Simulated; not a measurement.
## Collinear magnetic orders of GdAl

Does GdAl prefer parallel or opposed moments?

Calculated with an electronic-structure code; PBEsol with U = 6 eV on Gd f; plane-wave spin-polarised DFT, collinear, default PAW files, self-consistent single point.

## 1. The starting structure

Symmetry: Pm-3m, No. 221, cubic system. The conventional cell has a = 3.628 Å, b = 3.628 Å, c = 3.628 Å, α = 90.00°, β = 90.00°, γ = 90.00°. Nearest to Gd lie 8 Al at 3.14 Å. Al has 8 Gd at 3.14 Å nearest. Farther neighbours are not listed.

Coordinates:

```cif
data_structure
_symmetry_space_group_name_H-M 'P 1'
_symmetry_Int_Tables_number 1
_cell_length_a 3.6280
_cell_length_b 3.6280
_cell_length_c 3.6280
_cell_angle_alpha 90.000
_cell_angle_beta 90.000
_cell_angle_gamma 90.000
_cell_volume 47.75
loop_
_atom_site_label
_atom_site_type_symbol
_atom_site_fract_x
_atom_site_fract_y
_atom_site_fract_z
_atom_site_occupancy
Gd1 Gd 0.00000 0.00000 0.00000 1
Al2 Al 0.50000 0.50000 0.50000 1
```

## 2. Run 1 (ferro +)

A self-consistent run from these starting moments shows which magnetic state they lead to.

All moments start parallel, the simplest order.

Input file input.yaml:

```yaml
crystal:
  lattice:
    - [3.62796413, 0.0, 0.0]
    - [0.0, 3.62796413, 0.0]
    - [0.0, 0.0, 3.62796413]
  atoms:
    - { symbol: Gd, position: [0.0, 0.0, 0.0], spin: 7.0 }
    - { symbol: Al, position: [0.5, 0.5, 0.5] }
magnetization:
  spin_polarized: true
kpoints:
  mp_grid: { grid: [12, 12, 12] }
hamiltonian:
  xc: pbesol
  hubbard: { sites: [{ species: Gd, l: f, u_eff: 6.0 }] }
scf:
  occupations: { method: fermi_dirac, width: 0.1 }
  lower_state_search: "off"
checkpoint:
  write: ground.run
  compress: false
  write_wavefunctions: false
  write_every: 100000
output:
  write_density: true
  write_potential: true
  elf: true
  volumetric_format: npy
```

Command:

```
> dft run input.yaml --threads 2 --pin off --max-ram 5120MiB --backend cpu --events-out ev --progress --plain --runs-dir out
```

Numbers of over 12 decimals in the logs are rounded to 6 here.

Log:

```text
Gd: projections on atomic orbitals take those of the free atom [Kr 4d10] 4f7 5s2 5p6 5d1 6s2, of charge +0.00 (hamiltonian.pseudopotentials.projection_atoms); the dataset's partial waves leave at most 2.5e-4 of an orbital's norm unspanned inside its sphere
Al: projections on atomic orbitals take those of the free atom [Ne] 3s2 3p1, of charge +0.00 (hamiltonian.pseudopotentials.projection_atoms); the dataset's partial waves leave at most 3.3e-8 of an orbital's norm unspanned inside its sphere
Engine: dft, aarch64-unknown-linux-gnu
Pseudopotentials: kind: paw
Pseudopotential: Gd, paw, valence charge 18, recommended cutoff 420 eV (normal), Gd.paw
Pseudopotential: Al, paw, valence charge 3, recommended cutoff 420 eV (normal), Al.paw
Functional definition: PBEsol
  exchange = pbesol_x
  correlation = pbesol_c
Crystal: 2 atoms, lattice volume = 47.752 Å³
Basis set: ecut = 420 eV, 925 PW (Γ)
Bands: 18, of which v1, the nominal top of the filled ones, is band 11 counted from 1 (10 counted from 0)
Symmetry: 48 space group operations
Space group: Pm-3m (ITA 221), of the structure as read, at distance tolerance 3.6e-5 Å
Magnetic group: BNS 221.92 (UNI 1594), of the structure as read, at distance tolerance 3.6e-5 Å
k-points: 84 of 1728
Non-local potential: Gd, projectors of the file, l = 0: 3, l = 1: 2, l = 2: 2, l = 3: 3
Non-local potential: Al, projectors of the file, l = 0: 2, l = 1: 2, l = 2: 1
PAW form: soft (Blöchl's): semilocal exchange-correlation on the pseudo side does not see the compensation charge
PAW frozen core: Gd, regenerated for the run's functional, and the local potential with it (the file was generated under x = pbe(κ = 0.804, μ = 0.219515), c = pbe(β = 0.066725))
PAW frozen core: Al, regenerated for the run's functional, and the local potential with it (the file was generated under x = pbe(κ = 0.804, μ = 0.219515), c = pbe(β = 0.066725))
PAW one-centre angular grid: Gd, 590 points (default); XC on 64 Gauss nodes
PAW one-centre angular grid: Al, 110 points (default); XC on 64 Gauss nodes
Initial density: superposition of atomic densities (chi_scale 0.1, normalization cell)
Starting moments: Σ|m| = 7 μB on 1 of 2 sites
Initial wavefunctions: pseudopotential atomic-orbital guess
Functional: x = pbesol(κ = 0.804, μ = 0.123457), c = pbesol(β = 0.046)
SCF iter   1: F=—  HF=-9750.738430 eV  |F-HF|=—  |Δ(HF+E_count)|=         —  Δρ=2.50e-1 (↑1.96e-1 ↓2.50e-1)  dr2=1.60e0  dr2_m=2.17e1  M=7.564 μB ∫|m|=7.608 μB  β_m=1.00  ethr=3.10e-3  ⟨swp⟩=5.3  Hψ=14484  notcnv=0
preconditioner: auto → none  [metal: Δε(μ)=0.003 eV  Ē_g=12.500 eV  σ=0.100 eV  W_gap=0.01  n_scr=6 (ndim 8)  ℏωp=23.4 eV  f_vac=0.000  D(μ)=1.54/eV (n_scr^D=6)  sad-step TF]
SCF iter   2: F=—  HF=-9746.804372 eV  |F-HF|=—  |Δ(HF+E_count)|=    3.93e0  Δρ=3.49e-2 (↑1.01e-2 ↓3.49e-2)  dr2=6.25e-1  dr2_m=1.48e-1  M=7.290 μB ∫|m|=7.414 μB  β_m=0.30  ethr=3.10e-3  ⟨swp⟩=2.7  Hψ=7928  notcnv=0  defer=119
SCF iter   3: F=—  HF=-9750.323431 eV  |F-HF|=—  |Δ(HF+E_count)|=    3.52e0  Δρ=1.76e-2 (↑1.56e-2 ↓1.76e-2)  dr2=3.52e-2  dr2_m=1.14e-1  M=7.280 μB ∫|m|=7.405 μB  β_m=0.30  ethr=2.98e-3  ⟨swp⟩=2.6  Hψ=6647  notcnv=0  defer=120
SCF iter   4: F=—  HF=-9751.799292 eV  |F-HF|=—  |Δ(HF+E_count)|=    1.48e0  Δρ=1.12e-2 (↑1.12e-2 ↓1.07e-2)  dr2=1.28e-3  dr2_m=5.22e-2  M=7.260 μB ∫|m|=7.384 μB  β_m=0.30  ethr=1.68e-4  ⟨swp⟩=2.8  Hψ=7267  notcnv=0  defer=119
SCF iter   5: F=—  HF=-9752.494806 eV  |F-HF|=—  |Δ(HF+E_count)|=   6.96e-1  Δρ=8.48e-3 (↑8.48e-3 ↓6.43e-3)  dr2=1.21e-3  dr2_m=2.43e-2  M=7.242 μB ∫|m|=7.366 μB  β_m=0.30  ethr=6.12e-6  ⟨swp⟩=2.6  Hψ=6062  notcnv=0  defer=105
SCF iter   6: F=—  HF=-9752.832493 eV  |F-HF|=—  |Δ(HF+E_count)|=   3.38e-1  Δρ=5.07e-3 (↑5.07e-3 ↓4.61e-3)  dr2=5.18e-5  dr2_m=1.03e-2  M=7.226 μB ∫|m|=7.350 μB  β_m=0.30  ethr=5.78e-6  ⟨swp⟩=2.4  Hψ=6255  notcnv=0  defer=104
SCF iter   7: F=—  HF=-9752.997852 eV  |F-HF|=—  |Δ(HF+E_count)|=   1.65e-1  Δρ=3.60e-3 (↑3.60e-3 ↓2.97e-3)  dr2=1.47e-4  dr2_m=4.70e-3  M=7.216 μB ∫|m|=7.339 μB  β_m=0.30  ethr=2.47e-7  ⟨swp⟩=3.3  Hψ=7172  notcnv=0  defer=104
SCF iter   8: F=—  HF=-9753.080137 eV  |F-HF|=—  |Δ(HF+E_count)|=   8.23e-2  Δρ=2.21e-3 (↑2.00e-3 ↓2.21e-3)  dr2=2.84e-5  dr2_m=1.94e-3  M=7.208 μB ∫|m|=7.330 μB  β_m=0.30  ethr=2.47e-7  ⟨swp⟩=2.7  Hψ=6085  notcnv=0  defer=104
SCF iter   9: F=—  HF=-9753.121397 eV  |F-HF|=—  |Δ(HF+E_count)|=   4.13e-2  Δρ=1.59e-3 (↑1.59e-3 ↓1.43e-3)  dr2=9.90e-6  dr2_m=1.00e-3  M=7.202 μB ∫|m|=7.324 μB  β_m=0.30  ethr=1.35e-7  ⟨swp⟩=3.1  Hψ=6528  notcnv=0  defer=104
SCF iter  10: F=—  HF=-9753.141846 eV  |F-HF|=—  |Δ(HF+E_count)|=   2.04e-2  Δρ=1.03e-3 (↑1.02e-3 ↓1.03e-3)  dr2=1.48e-6  dr2_m=4.57e-4  M=7.198 μB ∫|m|=7.318 μB  β_m=0.30  ethr=4.71e-8  ⟨swp⟩=3.0  Hψ=6460  notcnv=0  defer=104
SCF iter  11: F=—  HF=-9753.152119 eV  |F-HF|=—  |Δ(HF+E_count)|=   1.03e-2  Δρ=7.39e-4 (↑7.39e-4 ↓7.10e-4)  dr2=1.12e-6  dr2_m=2.30e-4  M=7.194 μB ∫|m|=7.314 μB  β_m=0.30  ethr=7.06e-9  ⟨swp⟩=3.0  Hψ=6431  notcnv=0  defer=104
SCF iter  12: F=—  HF=-9753.157332 eV  |F-HF|=—  |Δ(HF+E_count)|=   5.21e-3  Δρ=5.82e-4 (↑5.82e-4 ↓5.00e-4)  dr2=6.25e-6  dr2_m=1.27e-4  M=7.192 μB ∫|m|=7.311 μB  β_m=0.30  ethr=5.34e-9  ⟨swp⟩=3.1  Hψ=6410  notcnv=0  defer=103
SCF iter  13: F=—  HF=-9753.159921 eV  |F-HF|=—  |Δ(HF+E_count)|=   2.59e-3  Δρ=4.38e-4 (↑4.38e-4 ↓3.71e-4)  dr2=5.20e-6  dr2_m=7.01e-5  M=7.190 μB ∫|m|=7.308 μB  β_m=0.30  ethr=5.34e-9  ⟨swp⟩=3.4  Hψ=6028  notcnv=0  defer=103
SCF iter  14: F=—  HF=-9753.161177 eV  |F-HF|=—  |Δ(HF+E_count)|=   1.26e-3  Δρ=3.11e-4 (↑3.11e-4 ↓2.84e-4)  dr2=1.09e-6  dr2_m=3.85e-5  M=7.188 μB ∫|m|=7.306 μB  β_m=0.30  ethr=5.34e-9  ⟨swp⟩=3.0  Hψ=6009  notcnv=0  defer=103
Mixer restart at iter 14: flushing history
spin-set hold released at iteration 14 (site moments contracting): the magnetisation degrees of freedom join the quasi-Newton model from the next iteration; the mixer history was flushed
SCF iter  15: F=—  HF=-9753.161795 eV  |F-HF|=—  |Δ(HF+E_count)|=   6.19e-4  Δρ=2.34e-4 (↑2.34e-4 ↓2.16e-4)  dr2=2.10e-6  dr2_m=2.19e-5  M=7.187 μB ∫|m|=7.305 μB  β_m=0.61  ethr=5.19e-9  ⟨swp⟩=2.5  Hψ=5599  notcnv=0  defer=103
SCF iter  16: F=—  HF=-9753.162444 eV  |F-HF|=—  |Δ(HF+E_count)|=   6.49e-4  Δρ=8.87e-5 (↑5.86e-5 ↓8.87e-5)  dr2=8.80e-6  dr2_m=1.11e-6  M=7.184 μB ∫|m|=7.300 μB  β_m=0.53  ethr=5.19e-9  ⟨swp⟩=3.4  Hψ=6586  notcnv=0  defer=103
SCF iter  17: F=—  HF=-9753.162443 eV  |F-HF|=—  |Δ(HF+E_count)|=   1.41e-6  Δρ=5.09e-5 (↑5.09e-5 ↓3.84e-5)  dr2=1.51e-7  dr2_m=8.55e-7  M=7.183 μB ∫|m|=7.300 μB  β_m=0.70  ethr=5.19e-9  ⟨swp⟩=2.9  Hψ=5392  notcnv=0  defer=103
SCF iter  18: F=—  HF=-9753.162445 eV  |F-HF|=—  |Δ(HF+E_count)|=   1.96e-6  Δρ=1.97e-5 (↑1.88e-5 ↓1.97e-5)  dr2=8.71e-9  dr2_m=1.61e-7  M=7.183 μB ∫|m|=7.299 μB  β_m=0.85  ethr=4.76e-10  ⟨swp⟩=7.3  Hψ=13232  notcnv=0
SCF iter  19: F=-9753.162445 eV  HF=-9753.162445 eV  |F-HF|=1.96e-8  |Δ(HF+E_count)|=   6.81e-7  Δρ=5.65e-6 (↑5.65e-6 ↓3.43e-6)  dr2=6.65e-9  dr2_m=8.77e-9  M=7.183 μB ∫|m|=7.298 μB  ethr=4.15e-11  ⟨swp⟩=5.2  Hψ=11755  notcnv=0
SCF 1 converged in 19 iterations: F = -9753.162445 eV  dr2 = 6.65e-9
  greatest PAW one-centre occupation: 0.998 electrons in one spin orbital (limit 2), on the Gd atom at site 0 (counted from 0), in its partial waves of l = 0
SCF converged after 19 iterations
Magnetization: 7.1826 μB (14.0913 up, 6.9087 down)
Absolute magnetization: 7.2984 μB (∫|ρ↑−ρ↓|, with the PAW one-centre terms)
Spin contamination: 0.0232 ħ² per cell (⟨S²⟩ above its minimum at these occupations)
Per-site moments (μB) at R_I (Å): [(7.118769, 1.296038), (-0.048220, 1.296038)]
Free energy (F): -9753.162445 eV
Harris-Foulkes:  -9753.162445 eV  (|F-HF|=1.96e-8)
Internal energy: -9753.132027 eV  (E = F + TS)
E sigma→0 (E₀):  -9753.147236 eV
Entropy (-TS):   -0.030418 eV (-15.209 meV/atom)
Fermi energy:    11.119968 eV
--- Per-component energies (eV) ---
  E_band       = -56.351030
  E_kinetic    = 427.575430
  E_local      = -2350.993857  (includes V_loc(G=0)·N_el)
  E_nonlocal   = 298.270175
  E_hartree    = 989.230116
  E_xc         = -271.595728
  E_vxc        = -282.242162  (∫ρ·V_xc dr)
  E_hubbard    = 0.065646  (on-site DFT+U / exact-exchange correction)
  E_vhub       = -20.904565  (the Hubbard potential's part of the band-sum identity)
  E_paw        = -6799.456610  (= ΣΔE_a)
  E_vpaw       = -106.518399  (= ΣTr[D̂ρ^β])
  E_aug_tail   = -0.000002  (compensation charges beyond the density's cutoff)
  E_ewald      = -2046.907508
  E_core_change = 0.680310  (= ΣΔE_core)
  E_smearing   = -0.030418  (= −TS)
  E_closure    = 0.000000  (closes the sum)
  Σ components = -9753.162445   (vs F -9753.162445, Δ=0.00e0)
--- Band table (eV; the first three rows and the last of 168) ---
  k-point 0 ↑: bands = [... 7 lower, 3.0814, 3.0814, 3.0814, 3.0956, 3.4374, 9.9778, 9.9778, 14.4875, ... 3 higher]
  k-point 1 ↑: bands = [... 7 lower, 3.0752, 3.0832, 3.0832, 3.0945, 3.5411, 9.9634, 10.0295, 13.8112, ... 3 higher]
  k-point 2 ↑: bands = [... 7 lower, 3.0599, 3.0890, 3.0890, 3.0915, 3.8433, 9.8018, 10.1778, 13.0935, ... 3 higher]
  k-point 83 ↓: bands = [... 7 lower, 9.3235, 14.2210, 14.2210, 14.2210, 14.3613, 14.3613, 14.3613, 14.5610, ... 3 higher]
Occupation matrices written to <dir>
```

It took 9.1 s on 2 threads of Arm Neoverse V2, shared host; peak memory 0.42 GiB; 17 s of CPU time.

Site moment by atom:

| atom | site moment (μB) |
| --- | --- |
| Gd1 | 7.12 |
| Al2 | -0.05 |

The run ends ferromagnetic, with moments up to 7.12 μB.

Spin density in the ac plane at fractional y = 0.000, with atoms of Gd within 0.2 Å of it.

Ten even steps from '_' (0 e/Å³) to '@' (14 e/Å³), each cell a mean:
```
##++..__________________::++
--::______________________::
____________________________
____________________________
____________________________
____________________________
____________________________
____________________________
____________________________
____________________________
____________________________
::..______________________..
**==..__________________::++
@@**::__________________--##
```
Columns run along a (3.6 Å), rows up along c (3.6 Å). Atoms in or near the plane, at fractional coordinates: Gd at (0.00, 0.00).

Valence density in the ac plane at fractional y = 0.000, with atoms of Gd within 0.2 Å of it. It is the smooth field of the valence electrons, not physical close to the nuclei.

Values in e/Å³, 14 rows by 14 columns, each cell a mean:
```
11  9  5  2  1  0  0  0  0  0  1  2  6 10
 7  6  3  1  0  0  0  0  0  0  0  1  4  6
 3  2  1  0  0  0  0  0  0  0  0  1  1  2
 1  1  0  0  0  0  0  0  0  0  0  0  0  1
 0  0  0  0  0  0  0  0  0  0  0  0  0  0
 0  0  0  0  0  0  0  0  0  0  0  0  0  0
 0  0  0  0  0  0  0  0  0  0  0  0  0  0
 0  0  0  0  0  0  0  0  0  0  0  0  0  0
 0  0  0  0  0  0  0  0  0  0  0  0  0  0
 1  0  0  0  0  0  0  0  0  0  0  0  0  1
 2  1  1  0  0  0  0  0  0  0  0  0  1  2
 6  5  2  1  0  0  0  0  0  0  0  1  3  5
11  8  5  1  0  0  0  0  0  0  1  2  6  9
13 11  6  2  1  0  0  0  0  0  1  3  7 11
```
Columns run along a (3.6 Å), rows up along c (3.6 Å). Atoms in or near the plane, at fractional coordinates: Gd at (0.00, 0.00).

ELF in the ac plane at fractional y = 0.000, with atoms of Gd within 0.2 Å of it. It is the smooth field of the valence electrons, not physical close to the nuclei.

Ten even steps from '0' (0.13) to '9' (0.82), each cell a mean:
```
48983000004997
99962001002799
99730012100479
54200144310024
10001366531000
00013677753100
00135678764210
00024677764100
00002466631000
43100245310023
87510023100368
99951001002799
68973000004998
06984000015994
```
Columns run along a (3.6 Å), rows up along c (3.6 Å). Atoms in or near the plane, at fractional coordinates: Gd at (0.00, 0.00).

## 3. Order 2, typed as antiferro q=(0,0,1/2) +−

Wavevectors q are in fractions of the reciprocal vectors of the first cell as typed.

Now an order with opposed moments, at the same cutoff and smearing.

The cell is doubled to 4 atoms to hold this order.

input.yaml, the sections that differ from step 2:

```yaml
crystal:
  lattice:
    - [3.62796413, 0.0, 0.0]
    - [0.0, 3.62796413, 0.0]
    - [0.0, 0.0, 7.25592826]
  atoms:
    - { symbol: Gd, position: [0.0, 0.0, 0.0], spin: 7.0 }
    - { symbol: Gd, position: [0.0, 0.0, 0.5], spin: -7.0 }
    - { symbol: Al, position: [0.5, 0.5, 0.25] }
    - { symbol: Al, position: [0.5, 0.5, 0.75] }
kpoints:
  mp_grid: { grid: [12, 12, 6] }
# magnetization, hamiltonian, scf, checkpoint: as in step 2
# output: removed
```

Log:

```text
[...]
Crystal: 4 atoms, lattice volume = 95.503 Å³
Basis set: ecut = 420 eV, 1841 PW (Γ)
Bands: 34, of which v1, the nominal top of the filled ones, is band 21 counted from 1 (20 counted from 0)
Symmetry: 16 space group operations
[...]
k-points: 112 of 864
[...]
Starting moments: Σ|m| = 14 μB on 2 of 4 sites
Starting magnetic order: antiferromagnet; a translation exchanges its spin sublattices: spin-degenerate at every k-point
[...]
SCF iter   1: F=—  HF=-19501.768023 eV  |F-HF|=—  |Δ(HF+E_count)|=         —  Δρ=2.25e-1 (↑2.25e-1 ↓2.25e-1)  dr2=3.14e0  dr2_m=4.35e1  M=0.000 μB ∫|m|=15.460 μB  β_m=1.00  ethr=3.10e-3  ⟨swp⟩=6.4  Hψ=17324  notcnv=0  defer=10
[...]
spin=Collinear: Kerker preconditioning applied to the charge; magnetization (m = ρ↑ − ρ↓) channel mixes plain (no charge-response kernel on spin).
SCF iter   2: F=—  HF=-19493.658595 eV  |F-HF|=—  |Δ(HF+E_count)|=    8.11e0  Δρ=2.54e-2 (↑2.54e-2 ↓2.54e-2)  dr2=1.25e0  dr2_m=2.83e-1  M=0.000 μB ∫|m|=15.234 μB  β_m=0.30  ethr=3.10e-3  ⟨swp⟩=3.4  Hψ=9566  notcnv=0  defer=143
[...]
SCF iter  13: F=-19506.374232 eV  HF=-19506.374232 eV  |F-HF|=5.64e-9  |Δ(HF+E_count)|=   1.93e-7  Δρ=1.70e-6 (↑1.70e-6 ↓1.70e-6)  dr2=3.00e-9  dr2_m=2.03e-9  M=0.000 μB ∫|m|=14.977 μB  ethr=2.06e-10  ⟨swp⟩=1.0  Hψ=10531  notcnv=0
SCF 1 converged in 13 iterations: F = -19506.374232 eV  dr2 = 3.00e-9
[...]
SCF converged after 13 iterations
an eigenvalue changed by more than its tolerance at an iteration that met the thresholds in force, so the SCF went on 1 time: the last check found none over its tolerance
Magnetization: 0.0000 μB (21.0000 up, 21.0000 down)
Absolute magnetization: 14.9789 μB (∫|ρ↑−ρ↓|, with the PAW one-centre terms)
[...]
Per-site moments (μB) at R_I (Å): [(7.207526, 1.296038), (-7.207526, 1.296038), (-4.212417873324762e-17, 1.296038), (3.5068511402378307e-17, 1.296038)]
Free energy (F): -19506.374232 eV
[...]
Internal energy: -19506.324126 eV  (E = F + TS)
E sigma→0 (E₀):  -19506.349179 eV
Entropy (-TS):   -0.050106 eV (-12.526 meV/atom)
Fermi energy:    11.130309 eV
[...]
Occupation matrices written to <dir>
```

Wall time 17 s (2 threads); peak memory 0.82 GiB; 32 s of CPU time.

Site moment by atom:

| atom | site moment (μB) |
| --- | --- |
| Gd1 | 7.21 |
| Gd2 | -7.21 |
| Al3 | 0.00 |
| Al4 | 0.00 |

The run ends antiferromagnetic, with moments up to 7.21 μB, 12.3 meV an atom below the first run in free energy.

(Continued in part 2 of 2.)

[Logs and program files are shortened in this print: banners, set-up blocks, solver, clock and traceback lines can be left out without a mark of their own.]

[Logs are printed without paths, hosts, clocks, repeated set-up lines and the standing remarks that a program may print on its own settings, such as how far it seeks lower states.]

[Hosts, paths, dates, database ids (printed as entryN), source tags and the programs' standing remarks are cut or masked in the printed files.]

[Where a cell is said to come from a database of computed structures, the database is the Materials Project.]
